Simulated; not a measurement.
# V_Al-O_N (−2) in a 54-atom cell of AlN (F-43m)

Wanted: the geometry of V_Al-O_N at charge −2 in AlN (F-43m), and the states that it brings. We take a cell of 54 host atoms with 1 site emptied and O put on another atom's site.

Program: an electronic-structure code. Level of theory: plane-wave PAW DFT, r2SCAN; relaxation and single points of a defect supercell at fixed charge in a uniform background. Results are calculated unless marked as measured.

**1. Set-up**

The cell holds 53 atoms: 26 Al, 26 N and 1 O. Cell: a = 9.269 Å, b = 9.269 Å, c = 9.269 Å, α = 60.0°, β = 60.0°, γ = 60.0°. It derives from AlN (space group F-43m). Nearest the centre at fractional (0.375, 0.542, 0.708): O30 at 0.95 Å, Al29 at 2.38 Å, N34 at 2.38 Å, Al46 at 2.38 Å, Al25 at 2.38 Å, N18 at 2.38 Å, N35 at 2.38 Å, N28 at 3.23 Å. The cell carries charge −2.

Structure file:

```xyz
53
Lattice="0.0000 6.5542 6.5542 6.5542 0.0000 6.5542 6.5542 6.5542 0.0000" Properties=species:S:1:pos:R:3 pbc="T T T"
Al    0.0000    0.0000    0.0000
N     1.0924    1.0924    1.0924
Al    2.1847    2.1847    0.0000
N     3.2771    3.2771    1.0924
Al    4.3695    4.3695    0.0000
N     5.4618    5.4618    1.0924
Al    2.1847    0.0000    2.1847
N     3.2771    1.0924    3.2771
Al    4.3695    2.1847    2.1847
N     5.4618    3.2771    3.2771
Al    6.5542    4.3695    2.1847
N     7.6466    5.4618    3.2771
Al    4.3695    0.0000    4.3695
N     5.4618    1.0924    5.4618
Al    6.5542    2.1847    4.3695
N     7.6466    3.2771    5.4618
Al    8.7389    4.3695    4.3695
N     9.8313    5.4618    5.4618
Al    0.0000    2.1847    2.1847
N     1.0924    3.2771    3.2771
Al    2.1847    4.3695    2.1847
N     3.2771    5.4618    3.2771
Al    4.3695    6.5542    2.1847
N     5.4618    7.6466    3.2771
Al    2.1847    2.1847    4.3695
N     3.2771    3.2771    5.4618
Al    4.3695    4.3695    4.3695
N     5.4618    5.4618    5.4618
Al    6.5542    6.5542    4.3695
O     7.6466    7.6466    5.4618
Al    4.3695    2.1847    6.5542
N     5.4618    3.2771    7.6466
Al    6.5542    4.3695    6.5542
N     7.6466    5.4618    7.6466
N     9.8313    7.6466    7.6466
Al    0.0000    4.3695    4.3695
N     1.0924    5.4618    5.4618
Al    2.1847    6.5542    4.3695
N     3.2771    7.6466    5.4618
Al    4.3695    8.7389    4.3695
N     5.4618    9.8313    5.4618
Al    2.1847    4.3695    6.5542
N     3.2771    5.4618    7.6466
Al    4.3695    6.5542    6.5542
N     5.4618    7.6466    7.6466
Al    6.5542    8.7389    6.5542
N     7.6466    9.8313    7.6466
Al    4.3695    4.3695    8.7389
N     5.4618    5.4618    9.8313
Al    6.5542    6.5542    8.7389
N     7.6466    7.6466    9.8313
Al    8.7389    8.7389    8.7389
N     9.8313    9.8313    9.8313
```

The host's dielectric constants go in as inputs: 4.64 for the electrons alone, 8.51 with the ions, computed on the host (DFPT, PBEsol, on the r2SCAN cell), and a cell off the functional's own equilibrium shifts the ionic part.

The cell's shortest repeat is 9.3 Å.

The total moment is held at 2 μB.

**2. Relaxing the atoms, r2SCAN**

Each atom starts 0.05 Å or so off its site in a random direction: a symmetric start keeps its symmetry, and would miss off-centre moves and Jahn–Teller distortions. Forces are taken at one point at (¼, ¼, ¼). The cell holds 2 electrons more than the neutral one, with a uniform background that keeps it neutral on the whole. The moment is locked at 2 μB to get this spin state; other moments, where tried, are runs of their own.

The input, qm2_M2.relax/input.yaml:

```yaml
crystal:
  lattice:
    - [0.0, 2.18472995, 2.18472995]
    - [2.18472995, 0.0, 2.18472995]
    - [2.18472995, 2.18472995, 0.0]
  atoms:
    - { symbol: Al, position: [0.0, 0.0, 0.0] }
    - { symbol: "N", position: [0.25, 0.25, 0.25] }
  supercell: [3, 3, 3]
  defects: [{ vacancy: 34 }, { substitution: { at: 29, symbol: O } }]
total_charge: -2
basis:
  ecutwfc: 500
  xc_grid: 2
hamiltonian:
  xc: r2scan
  pseudopotentials: { kind: paw, paw: { folder: soft_1 } }
kpoints:
  mp_grid: { grid: [1, 1, 1], shift: [0.25, 0.25, 0.25] }
magnetization:
  spin_polarized: true
  initial_magnetization: 2
  spin_locking: { lock_magnetization: hard }
scf:
  occupations: { method: fixed }
  max_iter: 80
output:
  forces: true
  charged_corrections:
    epsilon: 4.64
    static_epsilon: 8.51
    defect_position: [0.375, 0.541667, 0.708333]
relax:
  f_tol: 0.02
  max_steps: 80
  random_displacement: { amplitude: 0.05, seed: 5154 }
checkpoint:
  write: "../qm2_M2.relax.run"
  compress: false
  write_wavefunctions: true
  write_every: 100000
```

The run is started by

```console
dft run input.yaml --threads 4 --pin off --max-ram 7536MiB --backend cpu --events-out ev --progress --plain --runs-dir out
```

Numbers of over 12 decimals in the logs are rounded to 6 here.

What it wrote:

```text
[... repeated set-up lines and file paths are left out, and long positions are rounded to six places ...]
Warning: This run holds its total moment fixed (magnetization.spin_locking.lock_magnetization: hard) and mixes its density by anderson or broyden (scf.mixing.algorithm, typed or taken by auto). [...]
Engine: dft, aarch64-unknown-linux-gnu
Pseudopotentials: kind: paw
Pseudopotential: Al, paw, valence charge 3, recommended cutoff 500 eV (meta_gga), soft_1/Al.paw
Pseudopotential: N, paw, valence charge 5, recommended cutoff 500 eV (meta_gga), soft_1/N.paw
Pseudopotential: O, paw, valence charge 6, recommended cutoff 500 eV (meta_gga), soft_1/O.paw
Functional definition: r2SCAN
  parameter k0 = 0.174
  parameter k1 = 0.065
  parameter a1 = 4.9479
  exchange = r2scan_x(k0 = k0, k1 = k1, a1 = a1)
  correlation = r2scan_c
Crystal: 53 atoms, lattice volume = 563.102 Å³
Basis set: ecut = 500 eV, 14331 PW (Γ), exchange–correlation on 144×144×144 points (8 copies of the dense FFT grid, shifted against one another)
Bands: 162, of which v1, the nominal top of the filled ones, is band 108 counted from 1 (107 counted from 0)
Symmetry: 1 space group operations
k-points: 1
Non-local potential: Al, projectors of the file, l = 0: 2, l = 1: 2, l = 2: 1
Non-local potential: N, projectors of the file, l = 0: 2, l = 1: 2, l = 2: 1
Non-local potential: O, projectors of the file, l = 0: 2, l = 1: 2, l = 2: 1
PAW form: soft (Blöchl's): semilocal exchange-correlation on the pseudo side does not see the compensation charge
PAW frozen core: Al, regenerated for the run's functional (the file was generated under x = pbe(κ = 0.804, μ = 0.219515), c = pbe(β = 0.066725))
PAW frozen core: N, regenerated for the run's functional (the file was generated under x = pbe(κ = 0.804, μ = 0.219515), c = pbe(β = 0.066725))
PAW frozen core: O, regenerated for the run's functional (the file was generated under x = pbe(κ = 0.804, μ = 0.219515), c = pbe(β = 0.066725))
PAW one-centre angular grid: Al, 302 points (default); XC on 160 Gauss nodes
PAW one-centre angular grid: N, 302 points (default); XC on 160 Gauss nodes
PAW one-centre angular grid: O, 302 points (default); XC on 160 Gauss nodes
Initial density: superposition of atomic densities (chi_scale 0.1, normalization cell, long waves kept (reshape's long-wave potential 0.26 eV rms))
Starting moments: Σ|m| = 2 μB on 53 of 53 sites
Initial wavefunctions: pseudopotential atomic-orbital guess
Functional: x = r2scan, c = r2scan; τ floored in thin density (d = 2e-4 eV/Å³)
SCF iter   1: F=—  HF=-24704.599354 eV  |F-HF|=—  |Δ(HF+E_count)|=         —  Δρ=6.97e-2 (↑6.34e-2 ↓6.97e-2)  dr2=1.29e2  dr2_τ=3.55e0  dr2_m=6.54e-1  M=2.000 μB ∫|m|=2.003 μB  β_m=1.20  ethr=3.10e-3  ⟨swp⟩=5.0  Hψ=1077  notcnv=0  defer=100
preconditioner: auto → Resta (q_TF=auto, 2.326 Å⁻¹)  ε∞=3.3  [insulator: Δε(μ)=0.658 eV  Ē_g=15.145 eV  n_scr=112 (ndim 8)  ℏωp=23.0 eV  f_vac=0.000  ε∞_Penn≈3.3]
spin=Collinear: Resta preconditioning applied to the charge; magnetization (m = ρ↑ − ρ↓) channel mixes plain (no charge-response kernel on spin).
SCF iter   2: F=—  HF=-24681.954940 eV  |F-HF|=—  |Δ(HF+E_count)|=    2.26e1  Δρ=3.94e-2 (↑3.39e-2 ↓3.94e-2)  dr2=3.18e1  dr2_τ=4.35e-1  dr2_m=9.80e-1  M=2.000 μB ∫|m|=2.156 μB  β_m=1.20  ethr=3.10e-3  ⟨swp⟩=3.0  Hψ=579  notcnv=0  defer=103  κ⁻¹=1.0e0(r=1)
SCF iter   3: F=—  HF=-24679.558156 eV  |F-HF|=—  |Δ(HF+E_count)|=    2.40e0  Δρ=2.09e-2 (↑2.09e-2 ↓1.97e-2)  dr2=7.75e0  dr2_τ=9.11e-2  dr2_m=1.31e-1  M=2.000 μB ∫|m|=2.256 μB  β_m=1.20  ethr=3.10e-3  ⟨swp⟩=2.5  Hψ=569  notcnv=0  defer=97  κ⁻¹=1.7e-1(r=2)
SCF iter   4: F=—  HF=-24680.130368 eV  |F-HF|=—  |Δ(HF+E_count)|=   5.72e-1  Δρ=1.34e-2 (↑1.34e-2 ↓1.32e-2)  dr2=2.31e0  dr2_τ=3.46e-2  dr2_m=2.20e-2  M=2.000 μB ∫|m|=2.279 μB  β_m=1.20  ethr=3.10e-3  ⟨swp⟩=2.0  Hψ=437  notcnv=0  defer=103  κ⁻¹=1.8e-2(r=3)
SCF iter   5: F=—  HF=-24680.331786 eV  |F-HF|=—  |Δ(HF+E_count)|=   2.01e-1  Δρ=8.34e-3 (↑7.73e-3 ↓8.34e-3)  dr2=9.33e-1  dr2_τ=1.11e-2  dr2_m=9.72e-3  M=2.000 μB ∫|m|=2.248 μB  β_m=1.20  ethr=1.07e-3  ⟨swp⟩=2.0  Hψ=377  notcnv=0  defer=103  κ⁻¹=4.6e-3(r=4)
SCF iter   6: F=—  HF=-24680.343037 eV  |F-HF|=—  |Δ(HF+E_count)|=   1.13e-2  Δρ=2.99e-3 (↑2.99e-3 ↓2.91e-3)  dr2=1.06e-1  dr2_τ=3.53e-3  dr2_m=8.33e-3  M=2.000 μB ∫|m|=2.223 μB  β_m=1.20  ethr=4.32e-4  ⟨swp⟩=2.0  Hψ=454  notcnv=0  defer=104  κ⁻¹=2.4e-3(r=5)
SCF iter   7: F=—  HF=-24680.400799 eV  |F-HF|=—  |Δ(HF+E_count)|=   5.78e-2  Δρ=3.84e-3 (↑1.63e-3 ↓3.84e-3)  dr2=1.69e-1  dr2_τ=2.64e-3  dr2_m=1.90e-2  M=2.000 μB ∫|m|=2.228 μB  β_m=1.20  ethr=4.90e-5  ⟨swp⟩=2.0  Hψ=460  notcnv=0  defer=104  κ⁻¹=5.5e-4(r=6)
SCF iter   8: F=—  HF=-24680.401019 eV  |F-HF|=—  |Δ(HF+E_count)|=   2.20e-4  Δρ=2.51e-3 (↑1.29e-3 ↓2.51e-3)  dr2=8.67e-2  dr2_τ=1.05e-3  dr2_m=7.13e-3  M=2.000 μB ∫|m|=2.223 μB  β_m=1.20  ethr=4.90e-5  ⟨swp⟩=2.0  Hψ=400  notcnv=0  defer=104  κ⁻¹=9.0e-5(r=7)
SCF iter   9: F=—  HF=-24680.400635 eV  |F-HF|=—  |Δ(HF+E_count)|=   3.84e-4  Δρ=1.61e-3 (↑6.62e-4 ↓1.61e-3)  dr2=2.60e-2  dr2_τ=4.23e-4  dr2_m=3.13e-3  M=2.000 μB ∫|m|=2.228 μB  β_m=1.20  ethr=4.01e-5  ⟨swp⟩=3.0  Hψ=457  notcnv=0  defer=104  κ⁻¹=1.5e-5(r=8)
SCF iter  10: F=—  HF=-24680.400946 eV  |F-HF|=—  |Δ(HF+E_count)|=   3.11e-4  Δρ=7.48e-4 (↑4.06e-4 ↓7.48e-4)  dr2=6.46e-3  dr2_τ=8.59e-5  dr2_m=5.42e-4  M=2.000 μB ∫|m|=2.232 μB  β_m=1.20  ethr=1.20e-5  ⟨swp⟩=2.0  Hψ=460  notcnv=0  defer=104  κ⁻¹=5.2e-5(r=8)
SCF iter  11: F=—  HF=-24680.401738 eV  |F-HF|=—  |Δ(HF+E_count)|=   7.92e-4  Δρ=2.68e-4 (↑2.68e-4 ↓2.46e-4)  dr2=1.04e-3  dr2_τ=1.15e-5  dr2_m=3.96e-5  M=2.000 μB ∫|m|=2.231 μB  β_m=1.20  ethr=2.99e-6  ⟨swp⟩=2.5  Hψ=402  notcnv=0  defer=104  κ⁻¹=1.3e-4(r=8)
SCF iter  12: F=—  HF=-24680.402121 eV  |F-HF|=—  |Δ(HF+E_count)|=   3.83e-4  Δρ=2.00e-4 (↑2.00e-4 ↓1.70e-4)  dr2=6.93e-4  dr2_τ=5.42e-6  dr2_m=9.59e-6  M=2.000 μB ∫|m|=2.230 μB  β_m=1.20  ethr=4.80e-7  ⟨swp⟩=2.0  Hψ=396  notcnv=0  defer=104  κ⁻¹=1.1e-4(r=8)
SCF iter  13: F=—  HF=-24680.402190 eV  |F-HF|=—  |Δ(HF+E_count)|=   6.85e-5  Δρ=1.34e-4 (↑1.34e-4 ↓1.30e-4)  dr2=3.11e-4  dr2_τ=3.23e-6  dr2_m=3.58e-6  M=2.000 μB ∫|m|=2.229 μB  β_m=1.20  ethr=3.21e-7  ⟨swp⟩=3.0  Hψ=398  notcnv=0  defer=104  κ⁻¹=6.6e-5(r=8)
SCF iter  14: F=—  HF=-24680.402251 eV  |F-HF|=—  |Δ(HF+E_count)|=   6.14e-5  Δρ=6.11e-5 (↑6.11e-5 ↓6.04e-5)  dr2=7.40e-5  dr2_τ=6.13e-7  dr2_m=3.33e-6  M=2.000 μB ∫|m|=2.228 μB  β_m=1.20  ethr=1.44e-7  ⟨swp⟩=2.0  Hψ=399  notcnv=0  defer=104  κ⁻¹=3.8e-5(r=8)
[...]
SCF iter   2: F=—  HF=-24683.054150 eV  |F-HF|=—  |Δ(HF+E_count)|=   1.96e-5  Δρ=1.02e-4 (↑8.66e-5 ↓1.02e-4)  dr2=2.21e-4  dr2_τ=7.78e-7  dr2_m=1.70e-6  M=2.000 μB ∫|m|=2.196 μB  β_m=1.20  ethr=1.82e-7  ⟨swp⟩=2.0  Hψ=508  notcnv=0  defer=94  κ⁻¹=1.0e0(r=1)
SCF iter   3: F=—  HF=-24683.054129 eV  |F-HF|=—  |Δ(HF+E_count)|=   2.14e-5  Δρ=5.30e-5 (↑5.25e-5 ↓5.30e-5)  dr2=5.10e-5  dr2_τ=7.93e-7  dr2_m=1.63e-6  M=2.000 μB ∫|m|=2.196 μB  β_m=1.20  ethr=1.02e-7  ⟨swp⟩=2.0  Hψ=397  notcnv=0  defer=94  κ⁻¹=3.0e-1(r=2)
SCF iter   4: F=—  HF=-24683.053885 eV  |F-HF|=—  |Δ(HF+E_count)|=   2.44e-4  Δρ=4.03e-5 (↑3.07e-5 ↓4.03e-5)  dr2=2.73e-5  dr2_τ=1.85e-7  dr2_m=6.48e-7  M=2.000 μB ∫|m|=2.196 μB  β_m=1.20  ethr=2.36e-8  ⟨swp⟩=2.0  Hψ=396  notcnv=0  defer=94  κ⁻¹=1.6e-2(r=3)
SCF iter   5: F=—  HF=-24683.053882 eV  |F-HF|=—  |Δ(HF+E_count)|=   2.34e-6  Δρ=2.42e-5 (↑1.79e-5 ↓2.42e-5)  dr2=6.99e-6  dr2_τ=1.72e-7  dr2_m=7.02e-7  M=2.000 μB ∫|m|=2.196 μB  β_m=1.20  ethr=1.27e-8  ⟨swp⟩=2.0  Hψ=420  notcnv=0  defer=94  κ⁻¹=7.1e-3(r=4)
SCF iter   6: F=—  HF=-24683.053883 eV  |F-HF|=—  |Δ(HF+E_count)|=   8.78e-7  Δρ=7.88e-6 (↑6.66e-6 ↓7.88e-6)  dr2=9.33e-7  dr2_τ=1.07e-8  dr2_m=3.59e-8  M=2.000 μB ∫|m|=2.196 μB  β_m=1.20  ethr=3.23e-9  ⟨swp⟩=2.0  Hψ=434  notcnv=0  defer=94  κ⁻¹=7.2e-4(r=5)
SCF iter   7: F=—  HF=-24683.053883 eV  |F-HF|=—  |Δ(HF+E_count)|=   1.32e-7  Δρ=3.78e-6 (↑3.78e-6 ↓3.75e-6)  dr2=2.27e-7  dr2_τ=2.01e-9  dr2_m=3.23e-9  M=2.000 μB ∫|m|=2.196 μB  β_m=1.20  ethr=4.32e-10  ⟨swp⟩=2.0  Hψ=397  notcnv=0  defer=94  κ⁻¹=3.5e-4(r=6)
SCF iter   8: F=-24683.053883 eV  HF=-24683.053883 eV  |F-HF|=9.74e-9  |Δ(HF+E_count)|=   6.70e-8  Δρ=1.52e-6 (↑1.37e-6 ↓1.52e-6)  dr2=3.26e-8  dr2_τ=4.06e-10  dr2_m=9.05e-10  M=2.000 μB ∫|m|=2.196 μB  ethr=4.63e-11  ⟨swp⟩=3.0  Hψ=764  notcnv=0
SCF 6 converged in 8 iterations: F = -24683.053883 eV  dr2 = 3.26e-8
relax step   6: F+E_penalty+E_count = -24683.05388333 eV  Δ(F+E_penalty+E_count) = -6.781e-4 eV  max|allowed force component| = 1.915e-2 eV/Å  Δτ_max = 0.0042 Å  (8 SCF iters, accepted)
NSCF: frozen V_eff on 1 k-points
the band table was solved once a step of the walk had ended and its energy, with any forces and stress, was formed, with the checks that follow a solve (1941 applications of the Hamiltonian). They found nothing against the state; [...]
iter 1 solved again at ethr=1.51e-11 eV; its pass at ethr=3.10e-3 eV (dr2=3.25e-8 eV) is discarded
SCF iter   1: F=—  HF=-24683.053883 eV  |F-HF|=—  |Δ(HF+E_count)|=         —  Δρ=1.52e-6 (↑1.36e-6 ↓1.52e-6)  dr2=3.26e-8  dr2_τ=4.05e-10  dr2_m=9.03e-10  M=2.000 μB ∫|m|=2.196 μB  β_m=1.20  ethr=1.51e-11  ⟨swp⟩=1.0  Hψ=906  notcnv=0
SCF iter   2: F=-24683.053883 eV  HF=-24683.053883 eV  |F-HF|=6.56e-9  |Δ(HF+E_count)|=   7.67e-9  Δρ=1.04e-6 (↑9.87e-7 ↓1.04e-6)  dr2=1.75e-8  dr2_τ=1.52e-10  dr2_m=8.93e-11  M=2.000 μB ∫|m|=2.196 μB  ethr=1.51e-11  ⟨swp⟩=2.5  Hψ=551  notcnv=0
SCF 7 converged in 2 iterations: F = -24683.053883 eV  dr2 = 1.75e-8
NSCF: frozen V_eff on 1 k-points
the band table was solved once a step of the walk had ended and its energy, with any forces and stress, was formed, with the checks that follow a solve (1304 applications of the Hamiltonian). They found nothing against the state; [...]
SCF converged after 2 iterations
Stability not checked: this state was not tested for a lower state beside it, because the mixer in use, unlike msr1, does not test its closes by its own steps (another_mixer; see scf.mixing.algorithm and scf.lower_state_search)
Magnetization: 2.0000 μB (109.0000 up, 107.0000 down)
Absolute magnetization: 2.2005 μB (∫|ρ↑−ρ↓|, with the PAW one-centre terms)
Spin contamination: 0.0122 ħ² per cell (⟨S²⟩ above its minimum at these occupations)
Per-site moments (μB) at R_I (Å): [(0.00208709, 0.766543), (0.000974048, 0.778947), (0.00201, 0.769450), [... 50 left out ...]
Free energy (F): -24683.053883 eV
Harris-Foulkes:  -24683.053883 eV  (|F-HF|=6.56e-9)
Internal energy: -24683.053883 eV  (E = F + TS)
E sigma→0 (E₀):  -24683.053883 eV
Fermi energy:    9.372706 (↑ 10.297216, ↓ 7.822288) eV
--- Per-component energies (eV) ---
  E_band       = 236.143373
  E_kinetic    = 4307.624495
  E_local      = -6048.615519  (includes V_loc(G=0)·N_el)
  E_nonlocal   = 1190.932308
  E_hartree    = 2247.584060
  E_xc         = -2592.153174
  E_vxc        = -3192.035758  (∫ρ·V_xc dr)
  E_paw        = -15897.977479  (= ΣΔE_a)
  E_vpaw       = -688.756232  (= ΣTr[D̂ρ^β])
  E_aug_tail   = 0.000111  (compensation charges beyond the density's cutoff)
  E_vtau       = 171.826207  (kinetic-family band-sum trace: ∫τ·v_τ [+ j·A + Jᵃ·Aᵃ] dr)
  E_ewald      = -7888.085248
  E_core_change = -2.363437  (= ΣΔE_core)
  E_smearing   = -0.000000  (= −TS)
  E_closure    = -0.000000  (closes the sum)
  E_deformation_potential = -33.472455  (in the stress; not in F)
  Σ components = -24683.053883   (vs F -24683.053883, Δ=0.00e0)
--- Forces (eV/Å), atoms counted from 1 ---
  atom   1  Al     0.00063479    -0.00656238    -0.00037027
  atom   2  N     -0.00053917     0.00388645    -0.00040442
  [... 10 atoms left out ...]
  atom  13  Al    -0.00205152     0.00532292     0.00192565
  [... 4 atoms left out ...]
  atom  18  N     -0.00281380    -0.00145939    -0.00228946
  [... 6 atoms left out ...]
  atom  25  Al     0.01133140     0.00403007    -0.00739225
  [... 3 atoms left out ...]
  atom  29  Al    -0.00707111    -0.00337345    -0.00132655
  atom  30  O     -0.01562785     0.00928448     0.01959627
  atom  31  Al    -0.00781247    -0.00278307     0.00085770
  [... 2 atoms left out ...]
  atom  34  N      0.00036923     0.00098316     0.00202874
  atom  35  N      0.00210875     0.00349100     0.00040568
  [... 10 atoms left out ...]
  atom  46  Al     0.00889798    -0.00858377    -0.01032605
  [... 5 atoms left out ...]
  atom  52  Al    -0.00079669     0.00080744    -0.00044436
  [... 1 atom left out ...]
  max |Σ_I F_I| component: 2.37e-2 eV/Å
--- Charged-cell corrections in eV (Makov–Payne, q = -2.000 e, ε = 8.510) ---
  F (periodic)     = -24683.053883  (uncorrected; the corrections below are reported, never added to it)
  E_corr1          = +1.183667  (monopole, q²α_M/2εL)
  F Makov-Payne    = -24681.870216  (F + E_corr1; no measured alignment; for a localised charge, not one spread in a band: unchecked)
  no potential alignment in this run, which stands beside a crystal: run the host's input off dft write-host-input, and read the two finished runs by dft place-levels (neither reads a slab, a wire or a sheet, whose cell leaves a vacuum)
--- Band table (eV) ---
  k-point 0 ↑: bands = ["-12.4079", "-9.2924", "-8.5940", "-8.2500", [... 154 left out ...] "17.7604", "18.1324", "18.3883", "18.4054"]
  k-point 0 ↓: bands = ["-12.4021", "-9.2432", "-8.5231", "-8.1880", [... 154 left out ...] "17.8298", "18.2074", "18.4596", "18.4999"]
--- Relaxed structure (6 steps of the walk, 6 accepted, 0 SCFs on fresh bases) ---
  F+E_penalty+E_count = -24683.05388333 eV   max|allowed force component| = 1.915e-2 eV/Å
  atoms:
    - { symbol: Al, position: [0.002956, -0.001443, -0.000957] }
    - { symbol: N, position: [0.084572, 0.083607, 0.082687] }
    [... 10 atoms left out ...]
    - { symbol: Al, position: [0.002872, 0.665988, 0.000940] }
    [... 4 atoms left out ...]
    - { symbol: N, position: [0.048089, 0.769195, 0.757834] }
    [... 6 atoms left out ...]
    - { symbol: Al, position: [0.336662, 0.332313, -0.002037] }
    [... 3 atoms left out ...]
    - { symbol: Al, position: [0.336317, 0.331775, 0.666095] }
    - { symbol: O, position: [0.433742, 0.380775, 0.759284] }
    - { symbol: Al, position: [0.336427, 0.668657, -0.006616] }
    [... 2 atoms left out ...]
    - { symbol: N, position: [0.423081, 0.756995, 0.395139] }
    - { symbol: N, position: [0.423340, 0.756916, 0.757600] }
    [... 10 atoms left out ...]
    - { symbol: Al, position: [0.682744, 0.326877, 0.661758] }
    [... 5 atoms left out ...]
    - { symbol: Al, position: [0.659178, 0.668770, 0.668839] }
    [... 1 atom left out ...]
```

Wall time 2.2 min (4 threads of Arm Neoverse V1, shared host); peak memory 1.8 GiB.

The steps of the relaxation:

| step | energy less that of the first step (eV) | largest force component (eV/Å) |
| --- | --- | --- |
| 1 | 0.0000 | 2.4706 |
| 2 | -1.8677 | 1.5711 |
| 3 | -2.4949 | 0.7320 |
| 4 | -2.6423 | 0.1373 |
| 5 | -2.6509 | 0.0392 |
| 6 | -2.6516 | 0.0192 |

The atoms that moved most (Å, from the sites as typed, ahead of the random displacement, the mean shift of all atoms taken out):

```
atom      dx      dy      dz  length
 N18   0.183  -0.183  -0.109   0.281
 O30  -0.169   0.169  -0.127   0.271
 N34  -0.090  -0.103   0.084   0.160
 N35   0.101   0.090   0.085   0.159
 Al5   0.083  -0.084   0.091   0.149
Al46  -0.069   0.070   0.059   0.114
Al11  -0.058  -0.063  -0.054   0.101
 Al9   0.061   0.057  -0.052   0.099
```

The largest force component ends at 0.0192 eV/Å, within the tolerance of 0.02 eV/Å. The energy fell by 2.65 eV, counted from the randomly displaced start.

The atoms nearest to the centre after the run:

```
atom  distance (Å)
 O30         1.218
Al25         2.372
Al29         2.380
Al46         2.497
 N35         2.530
 N34         2.532
 N18         2.651
Al52         3.189
Al50         3.194
Al31         3.200
  N8         3.212
Al33         3.214
 N12         3.214
 N45         3.219
 N47         3.219
 N28         3.219
```

[end of part 1 of 2]

[Logs are printed without paths, hosts, clocks, repeated set-up lines and the standing remarks that a program may print on its own settings, such as how far it seeks lower states.]

[Hosts, paths, dates, database ids (printed as entryN), source tags and the programs' standing remarks are cut or masked in the printed files.]

[A defect's name tells the site on which it was built; relaxed atoms can leave that site.]

[For some hosts the program warned that the k-mesh of the response run may be too coarse for force constants and the static dielectric constant; such warnings are not shown here.]
